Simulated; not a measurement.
## Bands by layer and vacuum level of the (100) face of CsCl-type ZnAg (slab Zn4Ag3)

Wanted: the bands by layer, the work function or ionisation potential, and valence spectra of the (100) face of CsCl-type ZnAg (slab Zn4Ag3). Spin–orbit coupling is left out of the bands unless a step names it.

Method: DFT, LDA, plane-wave PAW, default files, scalar-relativistic.

## Step 1: The starting structure

Symmetry: Pm-3m, No. 221, cubic system. Conventional cell: a = 3.156 Å, b = 3.156 Å, c = 3.156 Å, α = 90.00°, β = 90.00°, γ = 90.00°. Ag has 8 Zn at 2.73 Å nearest. Zn has 8 Ag at 2.73 Å nearest. Farther neighbours are not listed.

## Step 2: The crystal that the slab is cut from

The crystal itself, as given and without relaxation, is the reference for what the surface changes.

Contents of input.yaml:

```yaml
crystal:
  lattice:
    - [3.156, 0.0, 0.0]
    - [0.0, 3.156, 0.0]
    - [0.0, 0.0, 3.156]
  atoms:
    - { symbol: Ag, position: [0.0, 0.0, 0.0] }
    - { symbol: Zn, position: [0.5, 0.5, 0.5] }
kpoints:
  mp_grid: { grid: [12, 12, 12] }
scf:
  occupations: { method: fermi_dirac, width: 0.05 }
  n_extra_bands: 12
hamiltonian:
  xc: lda
  pseudopotentials: { kind: paw }
output:
  forces: true
  stress: true
  efg: { contact_densities: true }
  dos:
    projected: true
    de: 0.05
    e_range: [-30, 12]
    nscf_kmesh: { grid: [18, 18, 18] }
```

Command:

```console
$ dft run input.yaml --threads 2 --pin off --max-ram 6144MiB --backend cpu --events-out ev --progress --plain --runs-dir out
```

Numbers of over 12 decimals in the logs are rounded to 6 here.

Log:

```text
scf.n_extra_bands = 12 over 16 filled bands (N_el = 31.0): the run solves 28 bands
Ag: output.efg is read without spin–orbit coupling, which moves field gradients at and beside such atoms by some per cent and up to a factor of two; PAW files take it under magnetization.noncollinear and magnetization.spin_orbit
Engine: dft, aarch64-unknown-linux-gnu
Pseudopotentials: kind: paw
Pseudopotential: Ag, paw, valence charge 19, recommended cutoff 420 eV (normal), Ag.paw
Pseudopotential: Zn, paw, valence charge 12, recommended cutoff 420 eV (normal), Zn.paw
Functional definition: SPW92
  exchange = slater_x
  correlation = pw_c
Crystal: 2 atoms, lattice volume = 31.435 Å³
Basis set: ecut = 420 eV, 619 PW (Γ)
Bands: 28, of which v1, the nominal top of the filled ones, is band 16 counted from 1 (15 counted from 0)
Symmetry: 48 space group operations
Space group: Pm-3m (ITA 221), of the structure as read, at distance tolerance 3.2e-5 Å
k-points: 84 of 1728
Non-local potential: Ag, projectors of the file, l = 0: 3, l = 1: 2, l = 2: 2, l = 3: 1
Non-local potential: Zn, projectors of the file, l = 0: 2, l = 1: 2, l = 2: 3, l = 3: 1
PAW form: soft (Blöchl's): semilocal exchange-correlation on the pseudo side does not see the compensation charge
PAW frozen core: Ag, regenerated for the run's functional, and the local potential with it (the file was generated under x = pbe(κ = 0.804, μ = 0.219515), c = pbe(β = 0.066725))
PAW frozen core: Zn, regenerated for the run's functional, and the local potential with it (the file was generated under x = pbe(κ = 0.804, μ = 0.219515), c = pbe(β = 0.066725))
PAW one-centre angular grid: Ag, 590 points (default); XC on 64 Gauss nodes
PAW one-centre angular grid: Zn, 590 points (default); XC on 64 Gauss nodes
Initial density: superposition of atomic densities (neutral atoms: chi_scale 0, normalization atom), corrected by the library's trained network
Initial wavefunctions: pseudopotential atomic-orbital guess
Functional: x = slater, c = lda
SCF iter   1: F=—  HF=-10704.492077 eV  |F-HF|=—  |Δ(HF+E_count)|=         —  Δρ=1.09e-2  dr2=2.97e-2  ethr=1.77e-3  ⟨swp⟩=5.5  Hψ=9484  notcnv=0  defer=167
preconditioner: auto → none  [metal: Δε(μ)=0.103 eV  Ē_g=20.796 eV  σ=0.050 eV  W_gap=0.39  n_scr=6 (ndim 8)  ℏωp=31.8 eV  f_vac=0.000  D(μ)=0.42/eV (n_scr^D=0)  sad-step TF]
SCF iter   2: F=—  HF=-10704.485116 eV  |F-HF|=—  |Δ(HF+E_count)|=   6.96e-3  Δρ=3.37e-3  dr2=1.94e-3  ethr=9.57e-5  ⟨swp⟩=2.9  Hψ=4638  notcnv=0  defer=477
SCF iter   3: F=—  HF=-10704.484786 eV  |F-HF|=—  |Δ(HF+E_count)|=   3.31e-4  Δρ=2.14e-3  dr2=5.80e-4  ethr=6.26e-6  ⟨swp⟩=2.1  Hψ=2678  notcnv=0  defer=477
SCF iter   4: F=—  HF=-10704.484737 eV  |F-HF|=—  |Δ(HF+E_count)|=   4.92e-5  Δρ=8.29e-4  dr2=1.72e-4  ethr=1.87e-6  ⟨swp⟩=2.0  Hψ=2812  notcnv=0  defer=477
SCF iter   5: F=—  HF=-10704.484670 eV  |F-HF|=—  |Δ(HF+E_count)|=   6.71e-5  Δρ=1.14e-4  dr2=1.63e-6  ethr=5.54e-7  ⟨swp⟩=2.0  Hψ=2675  notcnv=0  defer=477
SCF iter   6: F=—  HF=-10704.484664 eV  |F-HF|=—  |Δ(HF+E_count)|=   5.93e-6  Δρ=1.04e-5  dr2=3.37e-8  ethr=3.23e-10  ⟨swp⟩=7.1  Hψ=11148  notcnv=0
SCF iter   7: F=-10704.484664 eV  HF=-10704.484664 eV  |F-HF|=1.60e-10  |Δ(HF+E_count)|=   6.72e-9  Δρ=7.92e-7  dr2=1.54e-10  ethr=1.09e-10  ⟨swp⟩=1.9  Hψ=5846  notcnv=0
SCF 1 converged in 7 iterations: F = -10704.484664 eV  dr2 = 1.54e-10
  greatest PAW one-centre occupation: 1.003 electrons in one spin orbital (limit 2), on the Ag atom at site 0 (counted from 0), in its partial waves of l = 0
NSCF: frozen V_eff on 220 k-points
SCF converged after 7 iterations
Free energy (F): -10704.484664 eV
Harris-Foulkes:  -10704.484664 eV  (|F-HF|=1.60e-10)
Internal energy: -10704.481062 eV  (E = F + TS)
E sigma→0 (E₀):  -10704.482863 eV
Entropy (-TS):   -0.003601 eV (-1.801 meV/atom)
Fermi energy:    14.600057 eV
--- Per-component energies (eV) ---
  E_band       = -203.686766
  E_kinetic    = 658.562713
  E_local      = -3771.253651  (includes V_loc(G=0)·N_el)
  E_nonlocal   = 700.463896
  E_hartree    = 1652.540013
  E_xc         = -319.742953
  E_vxc        = -288.827100  (∫ρ·V_xc dr)
  E_paw        = -5524.350971  (= ΣΔE_a)
  E_vpaw       = -807.711825  (= ΣTr[D̂ρ^β])
  E_aug_tail   = -0.000118  (compensation charges beyond the density's cutoff)
  E_ewald      = -4102.981941
  E_core_change = 2.281949  (= ΣΔE_core)
  E_smearing   = -0.003601  (= −TS)
  E_closure    = 0.000000  (closes the sum)
  Σ components = -10704.484664   (vs F -10704.484664, Δ=0.00e0)
--- Forces (eV/Å), atoms counted from 1 ---
  atom   1  Ag    -0.00000000     0.00000000    -0.00000000
  atom   2  Zn     0.00000000    -0.00000000     0.00000000
  max |Σ_I F_I| component: 1.54e-29 eV/Å
--- Stress (GPa, compression-positive) ---
       -8.063093       0.000000       0.000000
        0.000000      -8.063093       0.000000
        0.000000       0.000000      -8.063093
  P = ⅓ Tr σ = -8.0631 GPa (-80.631 kbar)
--- PAW observables at the nuclei: V_zz in 10²¹ V/m², potentials from the cell's mean, atoms counted from 1 ---
  atom   1  Ag V_zz =    +0.000000   η = 0.0000   by run symmetry: forbidden
            electrostatic potential = -7480.612926 V   contact ρ = 944559.421540 e/Å³
  atom   2  Zn V_zz =    +0.000000   η = 0.0000   by run symmetry: forbidden
            electrostatic potential = -3949.739232 V   contact ρ = 165749.143052 e/Å³
--- Band table (eV; the first three rows and the last of 84) ---
  k-point 0: bands = [... 12 lower, 10.3538, 10.3538, 10.3538, 19.8944, 19.8944, 19.8944, 24.7100, 25.7960, ... 8 higher]
  k-point 1: bands = [... 12 lower, 10.2928, 10.2928, 10.3452, 18.9792, 20.0881, 20.0881, 25.0245, 25.7867, ... 8 higher]
  k-point 2: bands = [... 12 lower, 10.1320, 10.1320, 10.3214, 17.2243, 20.6467, 20.6467, 25.2234, 25.7593, ... 8 higher]
  k-point 83: bands = [... 12 lower, 10.7545, 10.7545, 16.1495, 18.7289, 18.7289, 18.7289, 19.3856, 19.3856, ... 8 higher]
```

Wall time 6.1 s (2 threads of Arm Neoverse V1, shared host); peak memory 0.4 GiB; 12 s of CPU time.

The column dr2 measures how far the density is from self-consistency, as an energy; F and HF (Harris–Foulkes) agree once it is small.

This step gave:

```
free energy                                    : -10704.4847 eV
energy at zero smearing                        : -10704.4829 eV
smearing term TS                               : 0.003601 eV
Fermi energy                                   : 14.60 eV
symmetry operations                            : 48
pressure                                       : -8.063 GPa
zero of energy                                 : Fermi level
share of occupied states in no projected shell : 0.0294 of the occupied states in the window
DOS at the Fermi level                         : 0.5013 states/eV/cell
```

The DOS has structure finer than the step of the table below, so its rows give means over 1 eV, whole bins alone (the curve runs from -11.0 to 12.0 eV). Peaks (eV: height): total -7.6: 20.2, -6.2: 4.81, -5.4: 8.05, -4.4: 8.09; Zn 3d -7.6: 18.4; Ag 4d -6.2: 2.91, -5.4: 6.92, -4.9: 5.84, -4.4: 7.50; Zn 4s -7.8: 0.471, -6.2: 0.730, 2.0: 0.235; Ag 5s -7.8: 0.485, -6.4: 0.209, -5.4: 0.312, -2.1: 0.224.

* holds the states left over by the projection beside any projected weight of its own, shared among the starred shells. DOS against E, zero at the Fermi level; means over each step; values in states/eV/cell:

```tsv
E (eV)	total	Zn 3d	Ag 4d	Zn 4s	Ag 5s	Ag 5p*	Zn 4p*
-10	0.00119	0	0	4.9e-4	7.0e-4	2.2e-6	1.6e-6
-9	0.144	0.00256	0.00107	0.0609	0.0790	6.2e-4	1.9e-4
-8	6.75	5.76	0.527	0.231	0.219	0.00883	0.00556
-7	3.99	3.45	0.227	0.169	0.130	0.00741	0.00500
-6	2.32	0.329	1.62	0.227	0.108	0.0150	0.0133
-5	5.82	0.330	5.25	0.0691	0.112	0.0323	0.0309
-4	2.16	0.0785	1.86	0.116	0.0797	0.0142	0.0130
-3	0.368	0.0106	0.124	0.105	0.0844	0.0224	0.0218
-2	0.606	0.00952	0.142	0.108	0.217	0.0651	0.0647
-1	0.606	0.00777	0.0763	0.114	0.165	0.121	0.121
0	0.502	0.00477	0.0408	0.101	0.108	0.124	0.124
1	0.401	0.00244	0.0215	0.0952	0.0664	0.108	0.107
2	0.627	0.00359	0.0386	0.206	0.127	0.126	0.126
3	0.758	0.00415	0.0256	0.165	0.166	0.199	0.199
4	0.743	0.00280	0.0140	0.0850	0.105	0.268	0.268
5	0.746	0.00161	0.00911	0.0418	0.0527	0.320	0.320
6	0.840	0.00124	0.00682	0.0195	0.0474	0.382	0.382
7	0.834	9.7e-4	0.00456	0.00893	0.0331	0.393	0.393
8	0.783	6.6e-4	0.00298	0.00397	0.0185	0.379	0.379
9	0.762	4.5e-4	0.00205	0.00185	0.0113	0.373	0.373
10	0.749	3.3e-4	0.00134	0.00261	0.00908	0.368	0.368
11	0.909	3.7e-4	7.8e-4	0.0183	0.0198	0.435	0.435
```

Maxima picked by a test of local sharpness, so broad peaks and shoulders can be missing; peaks within 0.45 eV of a curve's cut are left out. Valence peaks, by row:

```tsv
photon energy (eV)	binding energy (eV)	height (% of the maximum within 13 eV)	main shell	its share (%)
21.2	7.6	66.43	Zn 3d	78.81
21.2	4.8	100	Ag 4d	97.71
40.8	7.6	36.62	Zn 3d	61.49
40.8	4.8	100	Ag 4d	99.08
1487	7.6	93.27	Zn 3d	83.66
1487	4.8	100	Ag 4d	96.33
2984	7.6	62.78	Zn 3d	72.3
2984	4.8	100	Ag 4d	96.62
8048	7.65	54.25	Zn 3d	44.06
8048	4.8	100	Ag 4d	91.77
8048	1.95	17.73	Ag 5s	50.32
```

The spectra weight each projected shell by its atomic cross section (Dirac–Hartree–Slater) and angular factor, for linear light with the analyser at 0° from the polarisation. Broadening, on top of any smearing of the DOS itself: a Gaussian of 0.6 eV and a Lorentzian of 0.05 eV plus 0.03 times the binding energy (full widths), Fermi edge at 300 K. Curves are cut 10 eV under the photon energy, above any shell that the free atom's threshold puts out of reach, or at the lower edge of the window: 11.1 eV at 21.2 eV, 11.1 eV at 40.8 eV, 11.1 eV at 1486.7 eV, 11.1 eV at 2984.3 eV and 11.1 eV at 8047.8 eV. Dipole terms alone, which is rough above 3 keV; no background, satellites or final-state effects.

How the area divides among the shells (%):

```tsv
shell	21.2 eV	40.8 eV	1486.7 eV	2984.3 eV	8047.8 eV
Ag 5s	0.2	0.1	1.4	3.8	15.9
Ag 4d	75.1	88.0	65.7	71.6	57.7
Zn 4s	0.4	0.3	2.1	4.9	16.9
Zn 3d	23.1	11.5	30.6	19.3	8.8
```

Cross sections used, in Mb an electron:

```tsv
shell	21.2 eV	40.8 eV	1486.7 eV	2984.3 eV	8047.8 eV
Ag 5s	0.011	0.022	2.7e-4	7.6e-5	1.0e-5
Ag 4d	1.9	3.6	0.0021	2.6e-4	8.3e-6
Zn 4s	0.018	0.047	4.0e-4	1.0e-4	1.1e-5
Zn 3d	0.39	0.76	0.0011	8.5e-5	1.5e-6
```

At this lattice the functional leaves a pressure of -8.1 GPa, which narrows the bands against the functional's own equilibrium. At the Fermi level the DOS is 0.50 states/eV a cell.

## Step 3: Relaxing the atoms

System of this step: Zn4Ag3. The cell holds 7 atoms: 4 Zn and 3 Ag. Its edges and angles: a = 3.156 Å, b = 3.156 Å, c = 25.468 Å, α = 90.0°, β = 90.0°, γ = 90.0°. It derives from ZnAg. How the cell was made: not stoichiometric; both faces alike. Regions: L1, 1 atom (1 Zn); L2, 1 atom (1 Ag); L3, 1 atom (1 Zn); mid, 1 atom (1 Ag); rest, 3 atoms (2 Zn and 1 Ag). Vacuum lies along c.

The cut or typed positions aren't at rest, and spectra shift with geometry, so the relaxation comes first. 3 atoms are held to stand for the bulk.

Contents of input.yaml:

```yaml
crystal:
  lattice:
    - [3.156, 0.0, 0.0]
    - [0.0, 3.156, 0.0]
    - [0.0, 0.0, 25.468]
  atoms:
    - { symbol: Zn, position: [0.5, 0.5, 0.68588032] }
    - { symbol: Ag, position: [1.0, 1.0, 0.623920214] }
    - { symbol: Zn, position: [0.5, 0.5, 0.561960107] }
    - { symbol: Ag, position: [1.0, 1.0, 0.5] }
    - { symbol: Zn, position: [0.5, 0.5, 0.438039893] }
    - { symbol: Ag, position: [1.0, 1.0, 0.376079786] }
    - { symbol: Zn, position: [0.5, 0.5, 0.31411968] }
kpoints:
  mp_grid: { grid: [10, 10, 1] }
scf:
  occupations: { method: fermi_dirac, width: 0.05 }
  n_extra_bands: 8
hamiltonian:
  xc: lda
  pseudopotentials: { kind: paw }
output:
  forces: true
  write_potential: true
  volumetric_format: []
relax:
  f_tol: 0.03
  max_steps: 45
  constraints: [{ sites: [2, 3, 4] }]
```

Log:

```text
[...]
Crystal: 7 atoms, lattice volume = 253.670 Å³
Basis set: ecut = 420 eV, 4997 PW (Γ)
Bands: 61, of which v1, the nominal top of the filled ones, is band 53 counted from 1 (52 counted from 0)
Symmetry: 16 space group operations
[...]
k-points: 21 of 100
[...]
SCF iter   1: F=—  HF=-35357.815878 eV  |F-HF|=—  |Δ(HF+E_count)|=         —  Δρ=6.73e-3  dr2=1.22e-1  ethr=1.77e-3  ⟨swp⟩=12.2  Hψ=6513  notcnv=0  defer=4
[...]
SCF iter   6: F=-35357.793766 eV  HF=-35357.793767 eV  |F-HF|=1.33e-6  |Δ(HF+E_count)|=   5.51e-6  Δρ=2.39e-5  dr2=2.00e-6  ethr=2.14e-8  ⟨swp⟩=12.3  Hψ=13668  notcnv=0
SCF 1 converged in 6 iterations: F = -35357.793766 eV  dr2 = 2.00e-6
[...]
relax step   1: F+E_penalty+E_count = -35357.79376596 eV  Δ(F+E_penalty+E_count) = +0.000e0 eV  max|allowed force component| = 6.297e-1 eV/Å  Δτ_max = 0.0000 Å  (6 SCF iters, dr2 threshold 2.25e-5 eV, accepted)
[...]
iter 1 solved again at ethr=6.34e-5 eV; its pass at ethr=3.10e-3 eV (dr2=6.65e-2 eV) is discarded
[...]
SCF iter   6: F=-35357.973258 eV  HF=-35357.973266 eV  |F-HF|=7.90e-6  |Δ(HF+E_count)|=   2.43e-6  Δρ=4.74e-5  dr2=1.11e-5  ethr=2.36e-8  ⟨swp⟩=12.2  Hψ=13778  notcnv=0
SCF 2 converged in 6 iterations: F = -35357.973258 eV  dr2 = 1.11e-5
relax step   2: F+E_penalty+E_count = -35357.97325807 eV  Δ(F+E_penalty+E_count) = -1.795e-1 eV  max|allowed force component| = 3.780e-1 eV/Å  Δτ_max = 0.1959 Å  (6 SCF iters, dr2 threshold 2.48e-5 eV, accepted)
SCF iter   1: F=—  HF=-35358.021017 eV  |F-HF|=—  |Δ(HF+E_count)|=         —  Δρ=1.42e-3  dr2=5.61e-3  ethr=1.12e-4  ⟨swp⟩=6.0  Hψ=4042  notcnv=0  defer=36
[...]
SCF iter   5: F=-35358.019809 eV  HF=-35358.019810 eV  |F-HF|=9.83e-7  |Δ(HF+E_count)|=   9.55e-6  Δρ=2.78e-5  dr2=4.60e-6  ethr=8.51e-9  ⟨swp⟩=10.8  Hψ=12933  notcnv=0
SCF 3 converged in 5 iterations: F = -35358.019809 eV  dr2 = 4.60e-6
relax step   3: F+E_penalty+E_count = -35358.01980936 eV  Δ(F+E_penalty+E_count) = -4.655e-2 eV  max|allowed force component| = 1.553e-1 eV/Å  Δτ_max = 0.0789 Å  (5 SCF iters, dr2 threshold 8.93e-6 eV, accepted)
[...]
relax step   4: F+E_penalty+E_count = -35358.03220843 eV  Δ(F+E_penalty+E_count) = -1.240e-2 eV  max|allowed force component| = 6.436e-2 eV/Å  Δτ_max = 0.1137 Å  (7 SCF iters, dr2 threshold 4.07e-6 eV, accepted)
SCF iter   1: F=—  HF=-35358.036562 eV  |F-HF|=—  |Δ(HF+E_count)|=         —  Δρ=1.19e-3  dr2=3.19e-3  ethr=2.84e-5  ⟨swp⟩=4.7  Hψ=4047  notcnv=0  defer=39
[...]
SCF iter   7: F=-35358.035343 eV  HF=-35358.035343 eV  |F-HF|=1.87e-8  |Δ(HF+E_count)|=   1.15e-7  Δρ=4.93e-6  dr2=5.81e-8  ethr=9.52e-11  ⟨swp⟩=9.0  Hψ=11302  notcnv=0
SCF 5 converged in 7 iterations: F = -35358.035343 eV  dr2 = 5.81e-8
relax step   5: F+E_penalty+E_count = -35358.03534322 eV  Δ(F+E_penalty+E_count) = -3.135e-3 eV  max|allowed force component| = 2.764e-3 eV/Å  Δτ_max = 0.0340 Å  (7 SCF iters, accepted)
NSCF: frozen V_eff on 21 k-points
the band table was solved once a step of the walk had ended and its energy, with any forces and stress, was formed, with the checks that follow a solve (6893 applications of the Hamiltonian). They found nothing against the state; the energy, forces and stress were not computed again (output.eigenvalues in the input reference)
WARN: The output density's exchange-correlation potential varies sharply where the density is thin. Do not read a vacuum level from v_tot or v_xc, or from such a field of the output density. On a cell that repeats whose density bears no net charge and no dipole along the vacuum's axis use v_es (v_loc + v_h of the components); under efield.dipole_correction with no amplitude use v_es + v_field, which holds any externa [...]
SCF converged after 7 iterations
Free energy (F): -35358.035343 eV
[...]
Internal energy: -35358.017166 eV  (E = F + TS)
E sigma→0 (E₀):  -35358.026255 eV
Entropy (-TS):   -0.018177 eV (-2.597 meV/atom)
Fermi energy:    3.912330 eV
[...]
--- Forces (eV/Å), atoms counted from 1 ---
  atom   1  Zn    -0.00000000     0.00000000    -0.00276417
  atom   2  Ag     0.00000000     0.00000000    -0.00189667
  atom   3  Zn     0.00000000     0.00000000    -0.47928647
  atom   4  Ag     0.00000000    -0.00000000     0.00000000
  atom   5  Zn    -0.00000000     0.00000000     0.47928647
  atom   6  Ag    -0.00000000     0.00000000     0.00189667
  atom   7  Zn     0.00000000     0.00000000     0.00276417
  max |Σ_I F_I| component: 1.08e-17 eV/Å
--- Band table (eV; the first three rows and the last of 21) ---
  k-point 0: bands = [... 49 lower, -0.7010, -0.5210, 2.2804, 4.0819, 5.9944, 7.3864, 7.8890, 8.7839, ... 4 higher]
  k-point 1: bands = [... 49 lower, -0.6607, -0.5656, 2.3904, 4.2281, 6.1633, 7.5604, 7.8517, 8.0428, ... 4 higher]
  k-point 2: bands = [... 49 lower, -0.6302, -0.0050, 2.7147, 4.6269, 5.6798, 6.4209, 6.5890, 8.0935, ... 4 higher]
  k-point 20: bands = [... 49 lower, 3.4668, 3.4668, 5.0258, 5.0390, 5.2852, 5.3464, 5.6261, 5.6261, ... 4 higher]
--- Relaxed structure (5 steps of the walk, 5 accepted, 0 SCFs on fresh bases) ---
  F+E_penalty+E_count = -35358.03534322 eV   max|allowed force component| = 2.764e-3 eV/Å
  atoms:
    - { symbol: Zn, position: [0.5, 0.5, 0.671960] }
    - { symbol: Ag, position: [1.0, 1.0, 0.621167] }
    - { symbol: Zn, position: [0.5, 0.5, 0.561960] }
    - { symbol: Ag, position: [1.0, 1.0, 0.500000] }
    - { symbol: Zn, position: [0.5, 0.5, 0.438040] }
    - { symbol: Ag, position: [1.0, 1.0, 0.378833] }
    - { symbol: Zn, position: [0.5, 0.5, 0.328040] }
```

Run time: 43 s. Hardware: 2 threads; peak memory 0.63 GiB.

Step by step:

```tsv
step	energy less that of the first step (eV)	largest force component (eV/Å)
1	0.0000	0.6297
2	-0.1795	0.3780
3	-0.2260	0.1553
4	-0.2384	0.0644
5	-0.2416	0.0028
```

The run keeps the 16 symmetry operations that it works with, so distortions that break them were not tested.

The atoms that moved most (Å):

```tsv
atom	dx	dy	dz	length
Zn7	0.000	0.000	0.355	0.355
Zn1	0.000	0.000	-0.355	0.355
Ag6	0.000	0.000	0.070	0.070
Ag2	0.000	0.000	-0.070	0.070
```

The relaxed structure:

```cif
data_structure
_symmetry_space_group_name_H-M 'P 1'
_symmetry_Int_Tables_number 1
_cell_length_a 3.1560
_cell_length_b 3.1560
_cell_length_c 25.4680
_cell_angle_alpha 90.000
_cell_angle_beta 90.000
_cell_angle_gamma 90.000
_cell_volume 253.67
loop_
_atom_site_label
_atom_site_type_symbol
_atom_site_fract_x
_atom_site_fract_y
_atom_site_fract_z
_atom_site_occupancy
Zn1 Zn 0.50000 0.50000 0.67196 1
Ag2 Ag 0.00000 0.00000 0.62117 1
Zn3 Zn 0.50000 0.50000 0.56196 1
Ag4 Ag 0.00000 0.00000 0.50000 1
Zn5 Zn 0.50000 0.50000 0.43804 1
Ag6 Ag 0.00000 0.00000 0.37883 1
Zn7 Zn 0.50000 0.50000 0.32804 1
```

This step gave:

```yaml
free_energy: -35358.0353 eV
energy_at_zero_smearing: -35358.0263 eV
smearing_term_ts: 0.01818 eV
fermi_energy: 3.912 eV
symmetry_operations: 16
work_function_upper_face: 3.981 eV
work_function_lower_face: 3.981 eV
```

The relaxation ends 35 meV an atom lower, with a largest force component of 0.0028 eV/Å on the free atoms.

(Part 1 of 4 ends here.)

[Logs are printed without paths, hosts, clocks, repeated set-up lines and the standing remarks that a program may print on its own settings, such as how far it seeks lower states.]

[Hosts, paths, dates, database ids (printed as entryN), source tags and the programs' standing remarks are cut or masked in the printed files.]

[Maps of the electrostatic potential energy from the program leave out the sawtooth potential of an applied field or a dipole correction, so their vacuum need not be flat; work functions include it.]
